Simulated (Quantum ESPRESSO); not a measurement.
**Collinear magnetic orders of CaRhO3 with Quantum ESPRESSO**

A self-consistent run ends on one state, which hangs on the start. Several orders of CaRhO3 are started in Quantum ESPRESSO and their energies compared.

Method: PBE with U = 2 eV on Rh d (ortho-atomic projectors); plane waves with GBRV 1.5 PBE potentials, no spin-orbit coupling, in Quantum ESPRESSO 7.5.

### 1. Set-up

The structure is orthorhombic, space group Cmcm (No. 63). Conventional cell: a = 3.113 Å, b = 9.802 Å, c = 7.298 Å, α = 90.00°, β = 90.00°, γ = 90.00°. Ca has 8 O at 2.31 to 2.51 Å nearest. Rh has 6 O at 1.97 to 2.03 Å nearest. Nearest to O lie 2 Rh at 1.97 Å and 2 Ca at 2.31 Å. Nearest to O lie 2 Rh at 2.03 Å and 3 Ca at 2.44 to 2.51 Å. Farther neighbours and most contacts between anions are not listed.

As a file:

```cif
data_structure
_symmetry_space_group_name_H-M 'Cmcm'
_symmetry_Int_Tables_number 63
_cell_length_a 3.1131
_cell_length_b 9.8019
_cell_length_c 7.2976
_cell_angle_alpha 90.000
_cell_angle_beta 90.000
_cell_angle_gamma 90.000
_cell_volume 222.68
loop_
_atom_site_label
_atom_site_type_symbol
_atom_site_symmetry_multiplicity
_atom_site_Wyckoff_symbol
_atom_site_fract_x
_atom_site_fract_y
_atom_site_fract_z
_atom_site_occupancy
Ca1 Ca 4 c 0.00000 0.25016 0.75000 1
Rh1 Rh 4 a 0.00000 0.00000 0.00000 1
O1 O 4 c 0.50000 0.42449 0.75000 1
O2 O 8 f 0.50000 0.12659 0.94780 1
```

The cell comes from Materials Project 2023-11-01, a database of computed structures, and need not be the stable phase.

### 2. Start 1: ferro ++

The signs are those of the starting moments on the seeded atoms, the atoms that are given a moment.

File pw.in:

```
&CONTROL
  calculation = 'scf'
  prefix = 'pwscf'
  outdir = './tmp'
  pseudo_dir = './pseudo'
  disk_io = 'nowf'
/
&SYSTEM
  ibrav = 0
  celldm(1) = 8
  nat = 10
  ntyp = 3
  ecutwfc = 40
  ecutrho = 280
  nbnd = 58
  occupations = 'smearing'
  smearing = 'fd'
  degauss = 0.00367493
  nspin = 2
  starting_magnetization(1) = 0
  starting_magnetization(2) = 0.0667
  starting_magnetization(3) = 0
/
&ELECTRONS
  conv_thr = 2d-08
  electron_maxstep = 150
  mixing_beta = 0.3
/
ATOMIC_SPECIES
Ca     40.0780 ca_pbe_v1.uspp.F.UPF
Rh    102.9055 rh_pbe_v1.4.uspp.F.UPF
O      15.9990 o_pbe_v1.2.uspp.F.UPF
CELL_PARAMETERS alat
   0.3676865892533   -1.1576842395426    0.0000000000000
   0.3676865892533    1.1576842395426    0.0000000000000
   0.0000000000000    0.0000000000000    1.7238048827838
ATOMIC_POSITIONS crystal
Ca      0.7498370300    0.2501629700    0.2500000000
Ca      0.2501629700    0.7498370300    0.7500000000
Rh      0.0000000000    0.0000000000    0.5000000000
Rh      0.0000000000    0.0000000000    0.0000000000
O       0.0755089500    0.9244910500    0.2500000000
O       0.9244910500    0.0755089500    0.7500000000
O       0.3734113300    0.6265886700    0.4478044100
O       0.6265886700    0.3734113300    0.5521955900
O       0.3734113300    0.6265886700    0.0521955900
O       0.6265886700    0.3734113300    0.9478044100
K_POINTS automatic
8 8 4 0 0 0
HUBBARD {ortho-atomic}
U Rh-4d 2.0000
```

Run with:

```
$ OMP_NUM_THREADS=1 mpirun -n 4 pw.x -nk 4 -in pw.in > pw.out
```

Output:

```text
Program PWSCF v.7.5 starts

     Message from routine setup:
     using ibrav=0 with symmetry is DISCOURAGED, use correct ibrav instead

     K-points division:     npool     =       4
     Subspace diagonalization in iterative solution of the eigenvalue problem:

     G-vector sticks info
     --------------------
     sticks:   dense  smooth     PW     G-vecs:    dense   smooth      PW
     Sum        1211     691    235                59387    25645    5151

     Using Slab Decomposition

     bravais-lattice index     =            0
     lattice parameter (alat)  =       8.0000  a.u.
     unit-cell volume          =     751.3737 (a.u.)^3
     number of atoms/cell      =           10
     number of atomic types    =            3
     number of electrons       =        86.00
     number of Kohn-Sham states=           58
     kinetic-energy cutoff     =      40.0000  Ry
     charge density cutoff     =     280.0000  Ry
     scf convergence threshold =      2.0E-08
     mixing beta               =       0.3000
     number of iterations used =            8  plain     mixing
     Exchange-correlation= SLA  PW   PBE  PBE
                           (   1   4   3   4   0   0   0)
     Hubbard projectors: ortho-atomic
     Hubbard parameters of DFT+U (Dudarev formulation) in eV:
     U(Rh-4d) =  2.0000

     Internal variables: lda_plus_u =T, lda_plus_u_kind = 0

     Internal variables: orbital_resolved =F, hub_pot_fix =F, apply_U = F

     celldm(1)=   8.000000  celldm(2)=   0.000000  celldm(3)=   0.000000
     celldm(4)=   0.000000  celldm(5)=   0.000000  celldm(6)=   0.000000

     crystal axes: (cart. coord. in units of alat)
               a(1) = (   0.367687  -1.157684   0.000000 )
               a(2) = (   0.367687   1.157684   0.000000 )
               a(3) = (   0.000000   0.000000   1.723805 )

     reciprocal axes: (cart. coord. in units 2 pi/alat)
               b(1) = (  1.359854 -0.431897  0.000000 )
               b(2) = (  1.359854  0.431897 -0.000000 )
               b(3) = ( -0.000000  0.000000  0.580112 )

     PseudoPot. # 1 for Ca read from file:
     ca_pbe_v1.uspp.F.UPF
     Pseudo is Ultrasoft + core correction, Zval = 10.0
     Generated by new atomic code, or converted to UPF format
     Using radial grid of  845 points,  6 beta functions with:
                l(1) =   0
                l(2) =   0
                l(3) =   1
                l(4) =   1
                l(5) =   2
                l(6) =   2
     Q(r) pseudized with  8 coefficients,  rinner =    1.500   1.500   1.500
                                                       1.500   1.500

     PseudoPot. # 2 for Rh read from file:
     rh_pbe_v1.4.uspp.F.UPF
     Pseudo is Ultrasoft + core correction, Zval = 15.0
     Generated by new atomic code, or converted to UPF format
     Using radial grid of  969 points,  7 beta functions with:
                l(1) =   0
                l(2) =   0
                l(3) =   1
                l(4) =   1
                l(5) =   2
                l(6) =   2
                l(7) =   2
     Q(r) pseudized with  8 coefficients,  rinner =    1.200   1.200   1.200
                                                       1.200   1.200

     PseudoPot. # 3 for O  read from file:
     o_pbe_v1.2.uspp.F.UPF
     Pseudo is Ultrasoft + core correction, Zval =  6.0
     Generated by new atomic code, or converted to UPF format
     Using radial grid of  737 points,  5 beta functions with:
                l(1) =   0
                l(2) =   0
                l(3) =   1
                l(4) =   1
                l(5) =   2
     Q(r) pseudized with  8 coefficients,  rinner =    0.900   0.900   0.900
                                                       0.900   0.900

     atomic species   valence    mass     pseudopotential
     Ca               10.00    40.07800     Ca( 1.00)
     Rh               15.00   102.90550     Rh( 1.00)
     O                 6.00    15.99900     O ( 1.00)

     Starting magnetic structure
     atomic species   magnetization
     Ca              0.000
     Rh              0.067
     O               0.000

      8 Sym. Ops., with inversion, found ( 4 have fractional translation)

   Cartesian axes

     site n.     atom                  positions (alat units)
         1        Ca     tau(   1) = (   0.3676866  -0.5784648   0.4309512  )
         2        Ca     tau(   2) = (   0.3676866   0.5784648   1.2928537  )
         3        Rh     tau(   3) = (   0.0000000   0.0000000   0.8619024  )
         4        Rh     tau(   4) = (   0.0000000   0.0000000   0.0000000  )
         5        O      tau(   5) = (   0.3676866   0.9828532   0.4309512  )
         6        O      tau(   6) = (   0.3676866  -0.9828532   1.2928537  )
         7        O      tau(   7) = (   0.3676866   0.2930994   0.7719274  )
         8        O      tau(   8) = (   0.3676866  -0.2930994   0.9518775  )
         9        O      tau(   9) = (   0.3676866   0.2930994   0.0899750  )
        10        O      tau(  10) = (   0.3676866  -0.2930994   1.6338299  )

     number of k points=    63  Fermi-Dirac smearing, width (Ry)=  0.0037
                       cart. coord. in units 2pi/alat
        k(    1) = (   0.0000000   0.0000000   0.0000000), wk =   0.0039062
        k(    2) = (   0.0000000   0.0000000   0.1450280), wk =   0.0078125
        k(    3) = (   0.0000000   0.0000000  -0.2900560), wk =   0.0039062
        k(    4) = (   0.1699817   0.0539871   0.0000000), wk =   0.0156250
        k(    5) = (   0.1699817   0.0539871   0.1450280), wk =   0.0312500
        [... 58 further k-points ...]

     Dense  grid:    59387 G-vectors     FFT dimensions: (  54,  54,  80)

     Smooth grid:    25645 G-vectors     FFT dimensions: (  40,  40,  60)

     Check: negative core charge=   -0.000002
     Generating pointlists ...
     new r_m :   0.2252 (alat units)  1.8018 (a.u.) for type    1
     new r_m :   0.1918 (alat units)  1.5347 (a.u.) for type    2
     new r_m :   0.1918 (alat units)  1.5347 (a.u.) for type    3

     Initial potential from superposition of free atoms

     starting charge      84.9889, renormalised to      86.0000

     negative rho (up, down):  6.023E-02 5.262E-02

     STARTING HUBBARD OCCUPATIONS:

     =================== HUBBARD OCCUPATIONS ===================
     ------------------------ ATOM    3 ------------------------
     Tr[ns(  3)] (up, down, total) =   5.00000  2.50000  7.50000
     Atomic magnetic moment for atom   3 =   2.50000
     [... lines left out ...]
     ------------------------ ATOM    4 ------------------------
     Tr[ns(  4)] (up, down, total) =   5.00000  2.50000  7.50000
     Atomic magnetic moment for atom   4 =   2.50000
     [... lines left out ...]
     Number of occupied Hubbard levels =   15.0000

     Atomic wfc used for Hubbard projectors are orthogonalized

     Starting wfcs are   68 randomized atomic wfcs

     Self-consistent Calculation

     iteration #  1     ecut=    40.00 Ry     beta= 0.30
     Davidson diagonalization with overlap
     ethr =  1.00E-02,  avg # of iterations =  2.0

     =================== HUBBARD OCCUPATIONS ===================
     ------------------------ ATOM    3 ------------------------
     Tr[ns(  3)] (up, down, total) =   3.53926  2.53022  6.06949
     Atomic magnetic moment for atom   3 =   1.00904
     [... lines left out ...]
     ------------------------ ATOM    4 ------------------------
     Tr[ns(  4)] (up, down, total) =   3.53926  2.53022  6.06949
     Atomic magnetic moment for atom   4 =   1.00904
     [... lines left out ...]
     Number of occupied Hubbard levels =   12.1390

     negative rho (up, down):  6.053E-02 5.747E-02

     total energy              =    -685.13957763 Ry
     estimated scf accuracy    <       4.32986131 Ry

     total magnetization       =     2.00 Bohr mag/cell
     absolute magnetization    =     2.26 Bohr mag/cell

     iteration #  2     ecut=    40.00 Ry     beta= 0.30
     Davidson diagonalization with overlap
     ethr =  5.03E-03,  avg # of iterations =  2.0

     negative rho (up, down):  6.011E-02 5.837E-02

     total energy              =    -686.03109478 Ry
     estimated scf accuracy    <       0.94429141 Ry

     total magnetization       =     1.63 Bohr mag/cell
     absolute magnetization    =     1.70 Bohr mag/cell

     iteration #  3     ecut=    40.00 Ry     beta= 0.30
     Davidson diagonalization with overlap
     ethr =  1.10E-03,  avg # of iterations =  2.0

     negative rho (up, down):  5.999E-02 6.032E-02

     total energy              =    -686.17696293 Ry
     estimated scf accuracy    <       0.09672974 Ry

     total magnetization       =     1.95 Bohr mag/cell
     absolute magnetization    =     2.02 Bohr mag/cell

     [... further iterations left out ...]

     iteration # 12     ecut=    40.00 Ry     beta= 0.30
     Davidson diagonalization with overlap
     ethr =  2.68E-09,  avg # of iterations =  1.7

     negative rho (up, down):  5.948E-02 6.410E-02

     total energy              =    -686.20023342 Ry
     estimated scf accuracy    <       0.00000036 Ry

     total magnetization       =     2.00 Bohr mag/cell
     absolute magnetization    =     2.06 Bohr mag/cell

     iteration # 13     ecut=    40.00 Ry     beta= 0.30
     Davidson diagonalization with overlap
     ethr =  4.20E-10,  avg # of iterations =  2.3

     negative rho (up, down):  5.948E-02 6.410E-02

     total energy              =    -686.20023374 Ry
     estimated scf accuracy    <       0.00000021 Ry

     total magnetization       =     2.00 Bohr mag/cell
     absolute magnetization    =     2.06 Bohr mag/cell

     iteration # 14     ecut=    40.00 Ry     beta= 0.30
     Davidson diagonalization with overlap
     ethr =  2.43E-10,  avg # of iterations =  2.0

     negative rho (up, down):  5.947E-02 6.410E-02

     total energy              =    -686.20023387 Ry
     estimated scf accuracy    <       0.00000004 Ry

     total magnetization       =     2.00 Bohr mag/cell
     absolute magnetization    =     2.06 Bohr mag/cell

     iteration # 15     ecut=    40.00 Ry     beta= 0.30
     Davidson diagonalization with overlap
     ethr =  4.17E-11,  avg # of iterations =  2.1

     negative rho (up, down):  5.947E-02 6.410E-02

     Magnetic moment per site  (integrated on atomic sphere of radius R)
     atom   1 (R=0.225)  charge=  7.5751  magn=  0.0048
     atom   2 (R=0.225)  charge=  7.5751  magn=  0.0048
     atom   3 (R=0.192)  charge= 10.5124  magn=  0.4430
     atom   4 (R=0.192)  charge= 10.5124  magn=  0.4430
     atom   5 (R=0.192)  charge=  5.4240  magn=  0.1768
     atom   6 (R=0.192)  charge=  5.4240  magn=  0.1768
     atom   7 (R=0.192)  charge=  5.3808  magn=  0.1115
     atom   8 (R=0.192)  charge=  5.3808  magn=  0.1115
     atom   9 (R=0.192)  charge=  5.3808  magn=  0.1115
     atom  10 (R=0.192)  charge=  5.3808  magn=  0.1115

     End of self-consistent calculation

     =================== HUBBARD OCCUPATIONS ===================
     ------------------------ ATOM    3 ------------------------
     Tr[ns(  3)] (up, down, total) =   3.92057  3.39817  7.31874
     Atomic magnetic moment for atom   3 =   0.52241
     [... lines left out ...]
     ------------------------ ATOM    4 ------------------------
     Tr[ns(  4)] (up, down, total) =   3.92057  3.39817  7.31874
     Atomic magnetic moment for atom   4 =   0.52241
     [... lines left out ...]
     Number of occupied Hubbard levels =   14.6375

     Number of k-points >= 100: set verbosity='high' to print the bands.

     the Fermi energy is    11.2472 ev

!    total energy              =    -686.20023391 Ry
     estimated scf accuracy    <          4.4E-09 Ry
     smearing contrib. (-TS)   =      -0.00217131 Ry
     internal energy E=F+TS    =    -686.19806260 Ry

     The total energy is F=E-TS. E is the sum of the following terms:
     one-electron contribution =    -182.75429819 Ry
     hartree contribution      =     146.44930185 Ry
     xc contribution           =    -127.64626126 Ry
     ewald contribution        =    -522.45346145 Ry
     Hubbard energy            =       0.20665645 Ry

     total magnetization       =     2.00 Bohr mag/cell
     absolute magnetization    =     2.06 Bohr mag/cell

     convergence has been achieved in  15 iterations

=------------------------------------------------------------------------------=
   JOB DONE.
=------------------------------------------------------------------------------=
```

The job ended after 1.7 min (4 MPI ranks of AMD EPYC 9R45, shared host; peak memory 1.1 GiB).

Spin moment in the atom's sphere by atom:

```tsv
atom	spin moment in the atom's sphere (μB)
Ca1	0.005
Ca2	0.005
Rh3	0.443
Rh4	0.443
O5	0.177
O6	0.177
O7	0.112
O8	0.112
O9	0.112
O10	0.112
```

Numbers from this step:

```yaml
smearing_term_ts: 0.02954 eV
magnetization: 1.999 μB
absolute_magnetization: 2.055 μB
final_state: ferromagnetic
```

(Continued in part 2 of 3.)

[Logs and program files are shortened in this print: banners, set-up blocks, solver, clock and traceback lines can be left out without a mark of their own.]

[Logs are printed without paths, hosts, clocks, repeated set-up lines and the standing remarks that a program may print on its own settings, such as how far it seeks lower states.]

[Hosts, paths, dates, database ids (printed as entryN), source tags and the programs' standing remarks are cut or masked in the printed files.]

[Where a cell is said to come from a database of computed structures, the database is the Materials Project.]
